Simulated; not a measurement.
## AlFe: what the settings do to the optical spectrum

How far do the settings move the optical read-outs of AlFe?

Main program and level: unnamed code; DFT, PBE, plane-wave PAW, default files, scalar-relativistic, independent-particle optical response without local fields.

### Step 1. The structure

Symmetry: Pm-3m, No. 221, cubic system. Conventional cell: a = 2.910 Å, b = 2.910 Å, c = 2.910 Å, α = 90.00°, β = 90.00°, γ = 90.00°. Fe has 8 Al at 2.52 Å nearest. Nearest to Al lie 8 Fe at 2.52 Å. Farther neighbours are not listed.

### Step 2. Spectrum

The spectrum is a sum over vertical transitions between filled and empty bands at the fixed density, so many empty bands are needed.

The input, input.yaml:

```yaml
crystal:
  lattice:
    - [2.91, 0.0, 0.0]
    - [0.0, 2.91, 0.0]
    - [0.0, 0.0, 2.91]
  atoms:
    - { symbol: Fe, position: [0.5, 0.5, 0.5], spin: 3.0 }
    - { symbol: Al, position: [0.0, 0.0, 0.0] }
magnetization:
  spin_polarized: true
kpoints:
  mp_grid: { grid: [10, 10, 10] }
scf:
  occupations: { method: fermi_dirac, width: 0.05 }
hamiltonian:
  xc: pbe
  pseudopotentials: { kind: paw }
output:
  optics:
    e_range: [0, 20]
    de: 0.05
    sigma: 0.1
    drude_damping: 0.1
    nscf_kmesh: { grid: [12, 12, 12] }
    bands: { spectra_wanted_up_to: 20 }
```

Run with:

```
$ dft run input.yaml --threads 4 --pin off --max-ram 8192MiB --backend cpu --events-out ev --progress --plain --runs-dir out
```

Numbers of over 12 decimals in the logs are rounded to 6 here.

The log of the run:

```text
[...]
Crystal: 2 atoms, lattice volume = 24.642 Å³
Basis set: ecut = 420 eV, 461 PW (Γ)
Bands: 15, of which v1, the nominal top of the filled ones, is band 10 counted from 1 (9 counted from 0)
[...]
Space group: Pm-3m (ITA 221), of the structure as read, at distance tolerance 2.9e-5 Å
[...]
k-points: 56 of 1000
[...]
SCF 1 converged in 13 iterations: F = -5018.615277 eV  dr2 = 6.64e-12
[...]
SCF converged after 13 iterations
Magnetization: 0.7676 μB (9.8838 up, 9.1162 down)
[...]
Free energy (F): -5018.615277 eV
[...]
Fermi energy:    13.524649 eV
[...]
(head of the table of spectra)
# intraband_term = drude
# n_periodic_directions = 3
# eps1_interband_at_0(xx yy zz xy xz yz) = 197.296077 197.296077 197.296077 -0.000000 0.000000 -0.000000
# eps1_interband_at_0_completed(xx yy zz) = 197.373211 197.373211 197.373211
# k_sum = mesh_cells
# eps2_relative_error = 0.0007
# drude_weight_relative_error = 0.0053
# eps1_interband_at_0_relative_error = 0.0052
# f_sum_interband_n_eff(xx yy zz) = 8.799229 8.799229 8.799229
# f_sum_interband_n_eff_momentum_only(xx yy zz) = 6.434778 6.434778 6.434778
# fermi_ev = 13.521160
# fermi_mp_grid = 12 12 12
# fermi_mp_shift = 0 0 0
# occupation_method = fermi_dirac
# smearing_width_ev = 5e-2
# drude_damping_ev = 1e-1
# drude_plasma_energy_squared_ev2(xx yy zz xy xz yz) = 28.980161 28.980161 28.980161 0.000000 0.000000 0.000000
# drude_plasma_energy_ev(xx yy zz) = 5.383322 5.383322 5.383322
# f_sum_intraband_n_eff(xx yy zz) = 0.517923 0.517923 0.517923
# f_sum_n_eff(xx yy zz) = 9.317152 9.317152 9.317152 of n_electrons = 19.000000
```

It took 60 s on 4 threads of Intel Xeon at 2.50GHz (Skylake/Cascade Lake), shared host; peak memory 1.1 GiB; 3.7 min of CPU time.

This step gave:

```
magnetization                                                : 0.7676 μB
absolute magnetization                                       : 0.8917 μB
site moments                                                 : 0.8114, -0.03359 μB
main peak of the optical conductivity above 1 eV, first axis : 6.174 eV
Drude plasma energy, first axis                              : 5.383 eV
bands summed                                                 : 27
spectra valid up to                                          : 25.92 eV
program's estimate of the k-sum error in Im epsilon          : 0.07 %
electrons in the f-sum                                       : 9.317
```

The Im ε, any direction has structure finer than the step of the table below, so its rows give means over 0.5 eV, whole bins alone (the curve runs from 0.3 to 20 eV). Peaks (eV: height): 1.50: 20.2, 2.40: 16.0, 4.95: 16.6, 6.15: 14.7.

Im ε, any direction against photon energy; means over each step:

```
photon energy (eV)  Im ε, any direction
               1.0                 16.8
               1.5                 19.2
               2.0                 14.6
               2.5                 13.5
               3.0                 8.21
               3.5                 5.38
               4.0                 4.27
               4.5                 7.01
               5.0                 15.0
               5.5                 8.50
               6.0                 12.3
               6.5                 11.9
               7.0                 9.24
               7.5                 8.44
               8.0                 7.15
               8.5                 5.44
               9.0                 4.05
               9.5                 3.23
              10.0                 2.73
              10.5                 2.47
              11.0                 2.13
              11.5                 1.73
              12.0                 1.41
              12.5                 1.21
              13.0                 1.06
              13.5                0.988
              14.0                0.930
              14.5                0.904
              15.0                0.814
              15.5                0.700
              16.0                0.637
              16.5                0.565
              17.0                0.624
              17.5                0.593
              18.0                0.538
              18.5                0.486
              19.0                0.457
              19.5                0.457
```

### Step 3. Functional LDA

Another local or semilocal functional on the same cell shows how much of the result is the choice of functional.

This step: DFT, LDA, plane-wave PAW, default files, scalar-relativistic, independent-particle optical response without local fields.

input.yaml, as its differences from that of step 2:

```diff
@@ -15,3 +15,3 @@
 hamiltonian:
-  xc: pbe
+  xc: lda
   pseudopotentials: { kind: paw }
```

The log of the run:

```text
[...]
Crystal: 2 atoms, lattice volume = 24.642 Å³
Basis set: ecut = 420 eV, 461 PW (Γ)
Bands: 15, of which v1, the nominal top of the filled ones, is band 10 counted from 1 (9 counted from 0)
[...]
k-points: 56 of 1000
[...]
SCF 1 converged in 13 iterations: F = -4933.549488 eV  dr2 = 1.22e-13
[...]
SCF converged after 13 iterations
Magnetization: 0.7393 μB (9.8697 up, 9.1303 down)
[...]
Free energy (F): -4933.549488 eV
[...]
Fermi energy:    13.174209 eV
[...]
(head of the table of spectra)
# intraband_term = drude
# n_periodic_directions = 3
[...]
# eps1_interband_at_0_completed(xx yy zz) = 192.907451 192.907451 192.907451
# k_sum = mesh_cells
# eps2_relative_error = 0.0007
# drude_weight_relative_error = 0.0046
# eps1_interband_at_0_relative_error = 0.0056
# f_sum_interband_n_eff(xx yy zz) = 8.754855 8.754855 8.754855
# f_sum_interband_n_eff_momentum_only(xx yy zz) = 6.436669 6.436669 6.436669
# fermi_ev = 13.170389
# fermi_mp_grid = 12 12 12
# fermi_mp_shift = 0 0 0
# occupation_method = fermi_dirac
# smearing_width_ev = 5e-2
# drude_damping_ev = 1e-1
[...]
# drude_plasma_energy_ev(xx yy zz) = 5.440705 5.440705 5.440705
# f_sum_intraband_n_eff(xx yy zz) = 0.529023 0.529023 0.529023
# f_sum_n_eff(xx yy zz) = 9.283879 9.283879 9.283879 of n_electrons = 19.000000
```

It took 58 s on 4 threads; peak memory 1.1 GiB; 3.5 min of CPU time.

Numbers from this step:

- magnetization: 0.7393 μB
- absolute magnetization: 0.8349 μB
- site moments: 0.7686, -0.02681 μB
- main peak of the optical conductivity above 1 eV, first axis: 6.146 eV
- Drude plasma energy, first axis: 5.441 eV
- spectra valid up to: 25.57 eV
- electrons in the f-sum: 9.284

The Im ε has structure finer than the step of the table below, so its rows give means over 0.5 eV, whole bins alone (the curve runs from 0.3 to 20 eV). Peaks (eV: height): base run 1.50: 20.2, 2.40: 16.0, 4.95: 16.6, 6.15: 14.7; functional LDA 1.45: 21.1, 2.35: 16.3, 4.95: 17.3, 6.10: 14.0.

The runs together. Table of Im ε by photon energy; means over each step:

```
photon energy (eV)  base run  functional LDA
               1.0      16.8            17.5
               1.5      19.2            19.5
               2.0      14.6            14.6
               2.5      13.5            13.5
               3.0      8.21            8.30
               3.5      5.38            5.08
               4.0      4.27            4.11
               4.5      7.01            7.49
               5.0      15.0            15.1
               5.5      8.50            8.52
               6.0      12.3            12.4
               6.5      11.9            11.6
               7.0      9.24            9.22
               7.5      8.44            8.36
               8.0      7.15            6.83
               8.5      5.44            5.28
               9.0      4.05            4.00
               9.5      3.23            3.17
              10.0      2.73            2.72
              10.5      2.47            2.50
              11.0      2.13            2.11
              11.5      1.73            1.70
              12.0      1.41            1.40
              12.5      1.21            1.20
              13.0      1.06            1.07
              13.5     0.988           0.974
              14.0     0.930           0.934
              14.5     0.904           0.919
              15.0     0.814           0.825
              15.5     0.700           0.677
              16.0     0.637           0.617
              16.5     0.565           0.586
              17.0     0.624           0.625
              17.5     0.593           0.575
              18.0     0.538           0.534
              18.5     0.486           0.477
              19.0     0.457           0.464
              19.5     0.457           0.457
```

The conductivity's main peak above 1 eV goes from 6.17 to 6.15 eV and the Drude plasma energy along the first axis goes from 5.38 to 5.44 eV, at about the same cost.

### Step 4. Functional r2SCAN

Against step 2, at the same geometry, the functional and the cutoff change.

One rung up from the GGA: a meta-GGA.

This step: DFT, r2SCAN, plane-wave PAW, default files, scalar-relativistic, independent-particle optical response without local fields.

input.yaml, as its differences from that of step 3:

```diff
@@ -15,3 +15,3 @@
 hamiltonian:
-  xc: lda
+  xc: r2scan
   pseudopotentials: { kind: paw }
```

Total energies of two functionals don't compare. The cutoff isn't typed and follows the default for these files.

The log of the run:

```text
[...]
Crystal: 2 atoms, lattice volume = 24.642 Å³
Basis set: ecut = 500 eV, 619 PW (Γ), exchange–correlation on 96×96×96 points (64 copies of the dense FFT grid, shifted against one another)
Bands: 15, of which v1, the nominal top of the filled ones, is band 10 counted from 1 (9 counted from 0)
[...]
k-points: 56 of 1000
[...]
SCF 1 converged in 20 iterations: F = -5026.495896 eV  dr2 = 2.36e-12
[...]
k-points: 116 of 1000
[...]
SCF 2 converged in 6 iterations: F = -5026.504986 eV  dr2 = 1.11e-8
[...]
SCF 3 converged in 8 iterations: F = -5026.504986 eV  dr2 = 4.65e-13
[...]
k-points: 282 of 1000
[...]
SCF 4 converged in 7 iterations: F = -5026.508931 eV  dr2 = 6.49e-9
[...]
SCF 5 converged in 19 iterations: F = -5026.508931 eV  dr2 = 1.98e-12
[...]
k-points: 126 of 1000
[...]
SCF 6 converged in 4 iterations: F = -5026.504637 eV  dr2 = 2.43e-8
[...]
SCF converged after 19 iterations
[...]
Magnetization: 1.9797 μB (10.4899 up, 8.5101 down)
[...]
Free energy (F): -5026.508931 eV
[...]
Fermi energy:    14.028151 eV
[...]
(head of the table of spectra)
# intraband_term = drude
# n_periodic_directions = 3
[...]
# eps1_interband_at_0_completed(xx yy zz) = 98.246055 130.488950 130.488950
# k_sum = mesh_cells
# eps2_relative_error = 0.0015
# drude_weight_relative_error = 0.0052
# eps1_interband_at_0_relative_error = 0.0080
# f_sum_interband_n_eff(xx yy zz) = 8.960762 8.994811 8.994811
# f_sum_interband_n_eff_momentum_only(xx yy zz) = 5.877458 5.839963 5.839963
# fermi_ev = 14.024181
# fermi_mp_grid = 12 12 12
# fermi_mp_shift = 0 0 0
# occupation_method = fermi_dirac
# smearing_width_ev = 5e-2
# drude_damping_ev = 1e-1
[...]
# drude_plasma_energy_ev(xx yy zz) = 6.636788 6.675863 6.675863
# f_sum_intraband_n_eff(xx yy zz) = 0.787191 0.796488 0.796488
# f_sum_n_eff(xx yy zz) = 9.747954 9.791299 9.791299 of n_electrons = 19.000000
```

The job ended after 7.7 min (4 threads; peak memory 2.8 GiB).

This step gave:

* magnetization: 1.980 μB
* absolute magnetization: 2.375 μB
* site moments: 2.146, -0.08289 μB
* main peak of the optical conductivity above 1 eV, first axis: 6.865 eV
* Drude plasma energy, first axis: 6.637 eV
* spectra valid up to: 27.77 eV
* program's estimate of the k-sum error in Im epsilon: 0.15 %
* electrons in the f-sum: 9.748

The conductivity's main peak above 1 eV goes from 6.17 to 6.86 eV and the Drude plasma energy along the first axis goes from 5.38 to 6.64 eV, at 7.7 times the base run's time.

### Step 5. Cost and result

Times are for 4 threads of Intel Xeon at 2.50GHz (Skylake/Cascade Lake), shared host. The runs compared:

```
no.                run  Drude plasma energy, first axis (eV)  main peak of the optical conductivity above 1 eV, first axis (eV)     time  memory (GiB)
  1           spectrum                                 5.383                                                              6.174     60 s           1.1
  2     functional LDA                                 5.441                                                              6.146     58 s           1.1
  3  functional r2SCAN                                 6.637                                                              6.865  7.7 min           2.8
```

### Step 6. Summary of results

| Quantity | Value |
| --- | --- |
| main peak of the optical conductivity above 1 eV, first axis | 6.17 eV |
| Drude plasma energy, first axis | 5.38 eV |

In words: The Drude plasma energy along the first axis moves most in “functional r2SCAN” (+23 %) and “functional LDA” (+1 %). Along x the bare Drude plasma energy is 5.4 eV; Re ε first rises through zero at 1.31 eV, far lower, because interband transitions screen the carriers. Im ε is 19 there, so the loss peak at that energy is weak. Across the runs of step 5 the Drude plasma energy, first axis runs from 5.38 eV (spectrum) to 6.64 eV (functional r2SCAN), while the wall time spans a factor of 7.9. In the base run ε includes the program's bounded estimate of what the bands above those summed add. The carriers' damping of 0.1 eV is typed, not computed; at 0.8 eV the carriers give 32 % of Im ε along the first axis; the rest comes from the sum over bands, which at low energy also holds close bands and the noise of the mesh. The magnetic state comes from one start and need not be the lowest. The Fermi-Dirac width of 0.05 eV acts as an electron temperature of 580 K in the carriers' term.

[Logs are printed without paths, hosts, clocks, repeated set-up lines and the standing remarks that a program may print on its own settings, such as how far it seeks lower states.]

[Hosts, paths, dates, database ids (printed as entryN), source tags and the programs' standing remarks are cut or masked in the printed files.]
